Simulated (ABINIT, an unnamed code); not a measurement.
TePb (Fm-3m), treated twice.

```
Te Pb
1.0
     0.00000    3.23100    3.23100
     3.23100    0.00000    3.23100
     3.23100    3.23100    0.00000
Te Pb
1 1
Direct
  0.50000 0.50000 0.50000
  0.00000 0.00000 0.00000
```

The cell and positions come from the Crystallography Open Database and are kept as given unless a step says otherwise. Spin-orbit coupling is left out unless a run names it.

The first (ABINIT, G0W0 on LDA, norm-conserving files, 4×4×4 mesh, 59 bands, screening to 114.3 eV, Godby-Needs plasmon pole) moved the gap on the mesh from 0.66 eV to 1.00 eV.

Question: What gap does the second give (ABINIT, G0W0 on LDA, norm-conserving files, 4×4×4 mesh, 124 bands, screening to 176.9 eV, Godby-Needs plasmon pole)?

1.08 eV, that is +0.08 eV from the first. More bands and a higher cutoff deepen the correlation part, unequally for the two edges.

In the G0W0 run levels were corrected at 2 k points alone, so a gap called «on the mesh» is the least over those, and an edge elsewhere would be missed.

The 4×4×4 mesh is coarse for this cell, which bears on the long-range parts of exchange and screening.

Measured cost of this study's runs, whether or not they are used above (ABINIT, LDA, TePb, 2 atoms, cutoff 34 Ha), all on 4 MPI ranks of Arm Neoverse V1, shared host:

| run | k-mesh | bands | screening cutoff | frequencies | wall time |
| --- | --- | --- | --- | --- | --- |
| SCF | 6×6×6 | – | – | – | 15 s |
| states at fixed density | 4×4×4 | 132 | – | – | 1.9 min |
| screening | 4×4×4 | 59 | 4.2 Ha | plasmon pole | 18 s |
| G0W0 self-energy | 4×4×4 | 59 | 4.2 Ha | plasmon pole | 6.9 s |
| screening | 4×4×4 | 124 | 6.5 Ha | plasmon pole | 86 s |
| G0W0 self-energy | 4×4×4 | 124 | 6.5 Ha | plasmon pole | 26 s |

Each time is that of one step. Some steps read the files of earlier runs, which need not all be listed here.

[Paths, hosts, dates, memory and timing lines, banners, echoed tables and standing remarks are left out of the program output.]

[Logs are printed without paths, hosts, clocks, repeated set-up lines and the standing remarks that a program may print on its own settings, such as how far it seeks lower states.]

[Runs of the session that timed out or met a known fault of the program may be left out.]

[Hosts, paths, dates, database ids (printed as entryN), source tags and the programs' standing remarks are cut or masked in the printed files.]

[G0W0 gaps are taken among the corrected bands and points alone; a level outside them can change the order at an edge.]

[Where the unnamed code stands beside ABINIT at settings called matched, ABINIT's density can come from a denser mesh and the files from another edition; pairs whose starting gaps differed by over 0.03 eV were left out, so agreement reads better than it is.]
